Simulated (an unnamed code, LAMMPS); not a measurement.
# Glassy CaAl2Si6O16 (125 atoms): where an added charge goes

Does an extra electron or hole in glassy CaAl2Si6O16 (125 atoms) stay spread out, or do the atoms trap it?

Method: Kohn-Sham DFT, PBE, PAW (set soft_2), plane waves, in the unnamed code.

### Step 1. Set-up

The cell holds 125 atoms: 10 Al, 5 Ca, 80 O and 30 Si. Its edges and angles: a = 11.753 Å, b = 11.753 Å, c = 11.753 Å, α = 90.0°, β = 90.0°, γ = 90.0°. 125 atoms (10 Al, 5 Ca, 80 O, 30 Si) placed at random at 2.61 g/cm³, melted at 4500 K for 20 ps at fixed volume with the Morse and Coulomb pair potential with partial charges (Pedone, Malavasi, Menziani, Cormack and Segre, J. Phys. Chem. B 110, 11780 (2006)). Quenched from 4500 K to 300 K at 10 K/ps and fixed volume, held 20 ps at zero pressure.

Limits known from the start: The quench rate of 10 K/ps is orders of magnitude faster than experiment, which tends to freeze in extra defects. The network of bonds at the start is that of the classical potential that made the cell, and needn't be the one that DFT or experiment would give. Only the Γ point is sampled, in a cell whose shortest periodic width is 12 Å.

### Step 2. Single point at the start

The forces at the start show how far the geometry lies from a minimum of this functional.

input.yaml reads:

```yaml
crystal:
  lattice:
    - [11.75268, 0.0, 0.0]
    - [0.0, 11.75268, 0.0]
    - [0.0, 0.0, 11.75268]
  atoms:
    - { symbol: Al, position: [0.90781, 0.77729, 0.95352] }
    - { symbol: Al, position: [0.71307, 0.62387, 0.61921] }
    - { symbol: Al, position: [0.58129, 0.25973, 0.78334] }
    - { symbol: Al, position: [0.8447, 0.79751, 0.49028] }
    - { symbol: Al, position: [0.99389, 0.44821, 0.94613] }
    - { symbol: Al, position: [0.33322, 0.2096, 0.88294] }
    - { symbol: Al, position: [0.24819, 0.54822, 0.99241] }
    - { symbol: Al, position: [0.87724, 0.48503, 0.74647] }
    - { symbol: Al, position: [0.35499, 0.48307, 0.34291] }
    - { symbol: Al, position: [0.10695, 0.50129, 0.43336] }
    - { symbol: Ca, position: [0.14692, 0.34185, 0.23187] }
    - { symbol: Ca, position: [0.81456, 0.90985, 0.16494] }
    - { symbol: Ca, position: [0.51524, 0.02373, 0.73512] }
    - { symbol: Ca, position: [0.3865, 0.79264, 0.87601] }
    - { symbol: Ca, position: [0.6835, 0.33692, 0.57919] }
    - { symbol: O, position: [0.49964, 0.3221, 0.67537] }
    - { symbol: O, position: [0.96484, 0.03909, 0.26982] }
    - { symbol: O, position: [0.39721, 0.86065, 0.06861] }
    - { symbol: O, position: [0.20091, 0.95576, 0.07896] }
    - { symbol: O, position: [0.18478, 0.21561, 0.38371] }
    - { symbol: O, position: [0.72699, 0.96114, 0.74992] }
    - { symbol: O, position: [0.42051, 0.58938, 0.40156] }
    - { symbol: O, position: [0.43869, 0.2858, 0.06941] }
    - { symbol: O, position: [0.13422, 0.69376, 0.69944] }
    - { symbol: O, position: [0.17422, 0.9152, 0.87222] }
    - { symbol: O, position: [0.8781, 0.70567, 0.07627] }
    - { symbol: O, position: [0.72152, 0.74151, 0.69414] }
    - { symbol: O, position: [0.40082, 0.71987, 0.64578] }
    - { symbol: O, position: [0.27787, 0.09716, 0.80503] }
    - { symbol: O, position: [0.36434, 0.49553, 0.64546] }
    - { symbol: O, position: [0.77064, 0.31877, 0.03446] }
    - { symbol: O, position: [0.33162, 0.91773, 0.70698] }
    [... 87 atom lines left out ...]
    - { symbol: Si, position: [0.52991, 0.14543, 0.3814] }
    - { symbol: Si, position: [0.78174, 0.08509, 0.76136] }
    - { symbol: Si, position: [0.73485, 0.42082, 0.95043] }
    - { symbol: Si, position: [0.59379, 0.89671, 0.46509] }
    - { symbol: Si, position: [0.93159, 0.15671, 0.20586] }
    - { symbol: Si, position: [0.69995, 0.83119, 0.78888] }
kpoints:
  mp_grid: { grid: [1, 1, 1] }
hamiltonian:
  xc: pbe
scf:
  occupations: { method: gaussian, width: 0.05 }
output:
  forces: true
```

Launch:

```sh
$ dft run input.yaml --threads 4 --pin off --max-ram 8192MiB --backend cpu --events-out ev --progress --plain --runs-dir out
```

Numbers of over 12 decimals in the logs are rounded to 6 here.

What it wrote:

```text
Engine: dft, x86_64-unknown-linux-gnu
Pseudopotentials: kind: paw
Pseudopotential: Al, paw, valence charge 3, recommended cutoff 420 eV (normal), Al.paw
Pseudopotential: Ca, paw, valence charge 10, recommended cutoff 420 eV (normal), Ca.paw
Pseudopotential: O, paw, valence charge 6, recommended cutoff 420 eV (normal), O.paw
Pseudopotential: Si, paw, valence charge 4, recommended cutoff 420 eV (normal), Si.paw
[... 5 lines on functional and potentials left out ...]
Crystal: 125 atoms, lattice volume = 1623.345 Å³
Basis set: ecut = 420 eV, 31559 PW (Γ), exchange–correlation on 160×160×160 points (8 copies of the dense FFT grid, shifted against one another)
Bands: 465, of which v1, the nominal top of the filled ones, is band 340 counted from 1 (339 counted from 0)
Symmetry: 1 space group operations
Space group: P1 (ITA 1), of the structure as read, at distance tolerance 1.2e-4 Å
k-points: 1
[... 9 lines on functional and potentials left out ...]
Initial density: superposition of atomic densities (neutral atoms: chi_scale 0, normalization atom), corrected by the library's trained network
Initial wavefunctions: pseudopotential atomic-orbital guess
Functional: x = pbe(κ = 0.804, μ = 0.219515), c = pbe(β = 0.066725)
SCF iter   1: F=—  HF=-79066.819368 eV  |F-HF|=—  |Δ(HF+E_count)|=         —  Δρ=2.22e-3  dr2=1.07e-1  ethr=1.77e-3  ⟨swp⟩=7.0  Hψ=2416  notcnv=0  defer=101
preconditioner: auto → Resta (q_TF=auto, 2.360 Å⁻¹)  ε∞=3.2  [insulator: Δε(μ)=3.645 eV  Ē_g=16.040 eV  σ=0.050 eV  W_gap=1.00  n_scr=364 (ndim 8)  ℏωp=23.9 eV  f_vac=0.127  D(μ)=0.00/eV (n_scr^D=0)  ε∞_Penn≈3.2]
SCF iter   2: F=—  HF=-79066.821962 eV  |F-HF|=—  |Δ(HF+E_count)|=   2.59e-3  Δρ=1.15e-3  dr2=2.64e-2  ethr=1.57e-5  ⟨swp⟩=2.0  Hψ=776  notcnv=0  defer=102
SCF iter   3: F=—  HF=-79066.824378 eV  |F-HF|=—  |Δ(HF+E_count)|=   2.42e-3  Δρ=5.04e-4  dr2=6.64e-3  ethr=3.88e-6  ⟨swp⟩=2.0  Hψ=597  notcnv=0  defer=31
automatic band count: iteration 3 solves 394 bands in place of 465: the levels show a gap, and the empty bands left out lie too high to hold charge; the band table lists the bands solved (type scf.n_extra_bands for more)
SCF iter   4: F=—  HF=-79066.823775 eV  |F-HF|=—  |Δ(HF+E_count)|=   6.03e-4  Δρ=1.85e-4  dr2=6.42e-4  ethr=9.76e-7  ⟨swp⟩=2.0  Hψ=600  notcnv=0  defer=31
SCF iter   5: F=—  HF=-79066.823822 eV  |F-HF|=—  |Δ(HF+E_count)|=   4.72e-5  Δρ=1.04e-4  dr2=1.61e-4  ethr=9.44e-8  ⟨swp⟩=2.0  Hψ=662  notcnv=0  defer=31
SCF iter   6: F=—  HF=-79066.823846 eV  |F-HF|=—  |Δ(HF+E_count)|=   2.40e-5  Δρ=3.75e-5  dr2=2.07e-5  ethr=2.37e-8  ⟨swp⟩=3.0  Hψ=598  notcnv=0  defer=31
SCF iter   7: F=—  HF=-79066.823791 eV  |F-HF|=—  |Δ(HF+E_count)|=   5.48e-5  Δρ=1.30e-5  dr2=2.47e-6  ethr=3.04e-9  ⟨swp⟩=2.0  Hψ=729  notcnv=0  defer=47
SCF iter   8: F=—  HF=-79066.823793 eV  |F-HF|=—  |Δ(HF+E_count)|=   2.01e-6  Δρ=7.61e-6  dr2=8.13e-7  ethr=3.63e-10  ⟨swp⟩=2.0  Hψ=651  notcnv=0  defer=47
SCF iter   9: F=-79066.823793 eV  HF=-79066.823793 eV  |F-HF|=1.77e-8  |Δ(HF+E_count)|=   1.30e-7  Δρ=1.79e-6  dr2=4.95e-8  ethr=1.47e-11  ⟨swp⟩=3.0  Hψ=1379  notcnv=0
SCF 1 converged in 9 iterations: F = -79066.823793 eV  dr2 = 4.95e-8
  greatest PAW one-centre occupation: 0.995 electrons in one spin orbital (limit 2), on the Ca atom at site 13 (counted from 0), in its partial waves of l = 0
SCF converged after 9 iterations
Free energy (F): -79066.823793 eV
Harris-Foulkes:  -79066.823793 eV  (|F-HF|=1.77e-8)
Internal energy: -79066.823793 eV  (E = F + TS)
E sigma→0 (E₀):  -79066.823793 eV
Fermi energy:    6.167509 eV
--- Per-component energies (eV) ---
  E_band       = -3154.323553
  E_kinetic    = 17331.944925
  E_local      = -44626.429950  (includes V_loc(G=0)·N_el)
  E_nonlocal   = 4999.180028
  E_hartree    = 16363.807297
  E_xc         = -8726.245891
  E_vxc        = -10191.518897  (∫ρ·V_xc dr)
  E_paw        = -37086.693848  (= ΣΔE_a)
  E_vpaw       = -3395.318379  (= ΣTr[D̂ρ^β])
  E_aug_tail   = 0.205578  (compensation charges beyond the density's cutoff)
  E_ewald      = -27322.591931
  E_smearing   = -0.000000  (= −TS)
  E_closure    = 0.000000  (closes the sum)
  Σ components = -79066.823793   (vs F -79066.823793, Δ=0.00e0)
--- Forces (eV/Å), atoms counted from 1 ---
  atom   1  Al     2.91893974    -1.56761463    -1.12304407
  atom   2  Al    -1.03389693    -1.44013007    -1.71370383
  atom   3  Al    -0.55188814     0.96966491     0.61236814
  atom   4  Al     0.28653140    -0.87763577     0.33124208
  atom   5  Al    -0.48377031     1.73779685     1.07208797
  atom   6  Al     0.34406399     1.36097825    -0.80202290
  atom   7  Al    -1.14926707     0.88013858     0.02085038
  atom   8  Al     0.93093983     0.67889790    -2.49849662
  atom   9  Al    -0.03090588    -1.50277598    -2.44439260
  atom  10  Al    -0.68230904     0.14481236     3.39422966
  atom  11  Ca     0.05598598    -0.49745453     0.67780076
  atom  12  Ca    -0.91683923    -0.96479823    -0.02132039
  atom  13  Ca     0.47697321     0.06370887     0.62479040
  atom  14  Ca     0.55872879     0.30547150     0.13962309
[...]
atom 124  Si     1.59438902     1.29655358     0.15165351
  atom 125  Si    -0.61618295     0.56136097     1.11593806
  max |Σ_I F_I| component: 6.24e-5 eV/Å
```

The job ended after 25 s (4 threads of Intel Xeon Platinum 8488C (Sapphire Rapids), shared host; peak memory 2.3 GiB).

The r.m.s. force at the start is 1.2 eV/Å.

### Step 3. Relaxation

With the cell held, the atoms are moved downhill towards a nearby minimum.

input.yaml reads:

```yaml
crystal:
  lattice:
    - [11.75268, 0.0, 0.0]
    - [0.0, 11.75268, 0.0]
    - [0.0, 0.0, 11.75268]
  atoms:
    [... the 125 atom lines of step 2 ...]
kpoints:
  mp_grid: { grid: [1, 1, 1] }
hamiltonian:
  xc: pbe
scf:
  occupations: { method: gaussian, width: 0.05 }
output:
  forces: true
relax:
  f_tol: 0.05
  max_steps: 120
```

What it wrote:

```text
[...]
Crystal: 125 atoms, lattice volume = 1623.345 Å³
Basis set: ecut = 420 eV, 31559 PW (Γ), exchange–correlation on 160×160×160 points (8 copies of the dense FFT grid, shifted against one another)
Bands: 465, of which v1, the nominal top of the filled ones, is band 340 counted from 1 (339 counted from 0)
Symmetry: 1 space group operations
[...]
k-points: 1
[...]
SCF iter   1: F=—  HF=-79066.819368 eV  |F-HF|=—  |Δ(HF+E_count)|=         —  Δρ=2.22e-3  dr2=1.07e-1  ethr=1.77e-3  ⟨swp⟩=7.0  Hψ=2416  notcnv=0  defer=101
[...]
SCF iter   5: F=—  HF=-79066.823773 eV  |F-HF|=—  |Δ(HF+E_count)|=   3.99e-5  Δρ=1.05e-4  dr2=1.63e-4  ethr=9.46e-8  ⟨swp⟩=2.0  Hψ=715  notcnv=0  defer=118
SCF iter   6: F=-79066.823784 eV  HF=-79066.823786 eV  |F-HF|=2.39e-6  |Δ(HF+E_count)|=   1.27e-5  Δρ=3.77e-5  dr2=2.09e-5  ethr=9.19e-9  ⟨swp⟩=3.0  Hψ=1404  notcnv=0
SCF 1 converged in 6 iterations: F = -79066.823784 eV  dr2 = 2.09e-5
[...]
relax step   1: F+E_penalty+E_count = -79066.82378372 eV  Δ(F+E_penalty+E_count) = +0.000e0 eV  max|allowed force component| = 5.669e0 eV/Å  Δτ_max = 0.0000 Å  (6 SCF iters, dr2 threshold 6.25e-5 eV, accepted)
[...]
relax step   2: F+E_penalty+E_count = -79071.79344343 eV  Δ(F+E_penalty+E_count) = -4.970e0 eV  max|allowed force component| = 3.550e0 eV/Å  Δτ_max = 0.1948 Å  (7 SCF iters, dr2 threshold 1.00e-4 eV, accepted)
[...]
relax step   3: F+E_penalty+E_count = -79074.85518851 eV  Δ(F+E_penalty+E_count) = -3.062e0 eV  max|allowed force component| = 7.820e-1 eV/Å  Δτ_max = 0.1818 Å  (7 SCF iters, dr2 threshold 1.00e-4 eV, accepted)
relax step   4: F+E_penalty+E_count = -79075.51994342 eV  Δ(F+E_penalty+E_count) = -6.648e-1 eV  max|allowed force component| = 1.222e0 eV/Å  Δτ_max = 0.2000 Å  (7 SCF iters, dr2 threshold 3.82e-5 eV, accepted)
relax step   5: F+E_penalty+E_count = -79075.86346101 eV  Δ(F+E_penalty+E_count) = -3.435e-1 eV  max|allowed force component| = 3.178e-1 eV/Å  Δτ_max = 0.2000 Å  (7 SCF iters, dr2 threshold 9.34e-5 eV, accepted)
relax step   6: F+E_penalty+E_count = -79075.91551115 eV  Δ(F+E_penalty+E_count) = -5.205e-2 eV  max|allowed force component| = 3.541e-1 eV/Å  Δτ_max = 0.2000 Å  (8 SCF iters, dr2 threshold 6.83e-6 eV, accepted)
relax step   7: F+E_penalty+E_count = -79075.99090064 eV  Δ(F+E_penalty+E_count) = -7.539e-2 eV  max|allowed force component| = 1.068e-1 eV/Å  Δτ_max = 0.1143 Å  (7 SCF iters, dr2 threshold 8.48e-6 eV, accepted)
[...]
relax step   8: F+E_penalty+E_count = -79076.00808217 eV  Δ(F+E_penalty+E_count) = -1.718e-2 eV  max|allowed force component| = 3.915e-2 eV/Å  Δτ_max = 0.0776 Å  (9 SCF iters, accepted)
SCF converged after 9 iterations
Free energy (F): -79076.008082 eV
[...]
Internal energy: -79076.008082 eV  (E = F + TS)
E sigma→0 (E₀):  -79076.008082 eV
Fermi energy:    6.003981 eV
[...]
Σ components = -79076.008082   (vs F -79076.008082, Δ=0.00e0)
--- Forces (eV/Å), atoms counted from 1 ---
  atom   1  Al    -0.00109305    -0.01063687    -0.01263903
  atom   2  Al     0.00998566     0.02950524     0.00727071
  atom   3  Al    -0.00249919    -0.02195871    -0.00760221
  atom   4  Al    -0.03914496    -0.01303553    -0.02081137
[...]
atom 125  Si     0.02685397    -0.00750092    -0.01563813
  max |Σ_I F_I| component: 1.02e-4 eV/Å
--- Relaxed structure (8 steps of the walk, 8 accepted, 0 SCFs on fresh bases) ---
  F+E_penalty+E_count = -79076.00808217 eV   max|allowed force component| = 3.915e-2 eV/Å
  atoms:
    - { symbol: Al, position: [0.916801, 0.782488, 0.962584] }
    - { symbol: Al, position: [0.707819, 0.619686, 0.626254] }
    - { symbol: Al, position: [0.565365, 0.258918, 0.782728] }
    - { symbol: Al, position: [0.839063, 0.802943, 0.496412] }
[...]
- { symbol: Si, position: [0.695776, 0.836343, 0.807000] }
```

It took 3 min on 4 threads; peak memory 2.3 GiB; 7.7 min of CPU time.

The relaxation converged after 8 steps, 9.18 eV below its start, with a largest force component of 0.039 eV/Å.

[end of part 1 of 3]

[Logs are printed without paths, hosts, clocks, repeated set-up lines and the standing remarks that a program may print on its own settings, such as how far it seeks lower states.]

[Hosts, paths, dates, database ids (printed as entryN), source tags and the programs' standing remarks are cut or masked in the printed files.]
